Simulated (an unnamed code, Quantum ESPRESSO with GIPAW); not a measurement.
# Reading a 23Na spectrum of Na3YCl6

A crystal of composition Na3YCl6 (one database entry, not always the ambient form) has the 23Na spectrum and parameters below, calculated by GIPAW (PBEsol; quadrupolar values from a field gradient by the unnamed code; shifts against aqueous Na+, scatter of the reference line 2 ppm; spans on the shift scale).

Simulated spectrum: 23Na fast MAS, 23.5 T (264.8 MHz), central transition to second order, lines broadened by 0.8 ppm; rigid lattice, with dipolar and J couplings and satellite transitions left out.

δ (ppm), intensity and a bar:
```
    -0.52       0.00 
    -0.75       0.00 
    -0.98       0.00 
    -1.22       0.01 
    -1.43       0.01 
    -1.66       0.01 
    -1.89       0.01 
    -2.11       0.01 
    -2.34       0.02 
    -2.57       0.02 #
    -2.78       0.03 #
    -3.01       0.07 ##
    -3.25       0.19 ######
    -3.48       0.42 #############
    -3.69       0.71 #####################
    -3.92       0.95 ############################
    -4.08       1.00 ##############################
    -4.15       0.99 ##############################
    -4.37       0.83 #########################
    -4.60       0.53 ################
    -4.83       0.26 ########
    -5.05       0.12 ###
    -5.28       0.05 #
    -5.51       0.03 #
    -5.74       0.02 
    -5.95       0.01 
    -6.19       0.01 
    -6.42       0.01 
    -6.63       0.01 
    -6.86       0.01 
    -7.09       0.01 
    -7.31       0.00 
    -7.54       0.00 
    -7.77       0.00 
    -7.98       0.00
```

Most prominent maxima (ppm: height): -4.08: 1.00.

```
line  δ_iso (ppm)  relative area  span (ppm)   skew  |C_Q| (MHz)   η_Q
   A         -3.8              1         8.0  -1.00         0.20  0.00
   B         -3.9              2        14.3  -1.00         0.97  0.00
```

Q: What surrounds each Na site, and how symmetric is it?

A and B: skew ±1 and η_Q = 0 point to an axis of order three or more. The areas settle A and B, whose multiplicities are unique. The largest C_Q goes with Na(1), whose bond lengths spread most. The structure behind these values (space group R-3; other structures could give like values):

```csv
line,surroundings,neighbours,bonds (Å),site symmetry
A,NaCl6,6,2.800,-3
B,NaCl6,6,2.74 to 2.95,3
```

Wall times in the study that this comes from, which may hold more runs than are used here (PBEsol, Na3YCl6, 10 atoms, k-mesh 3×3×3), on shared hosts:

| program | run | cutoff | hardware | wall time |
| --- | --- | --- | --- | --- |
| unnamed code | SCF and fields at the nuclei | 420 eV | 4 threads of AMD EPYC 9R45 (Zen 5) | 0.63 s |

Each time is that of one step. Some steps read the files of earlier runs, which need not all be listed here.

[Banner, clock, file and message-heading lines were taken out of the pw.x and gipaw.x logs.]

[Logs are printed without paths, hosts, clocks, repeated set-up lines and the standing remarks that a program may print on its own settings, such as how far it seeks lower states.]

[Hosts, paths, dates, database ids (printed as entryN), source tags and the programs' standing remarks are cut or masked in the printed files.]

[This study's Quantum ESPRESSO runs used a patched development version (8.0dev).]
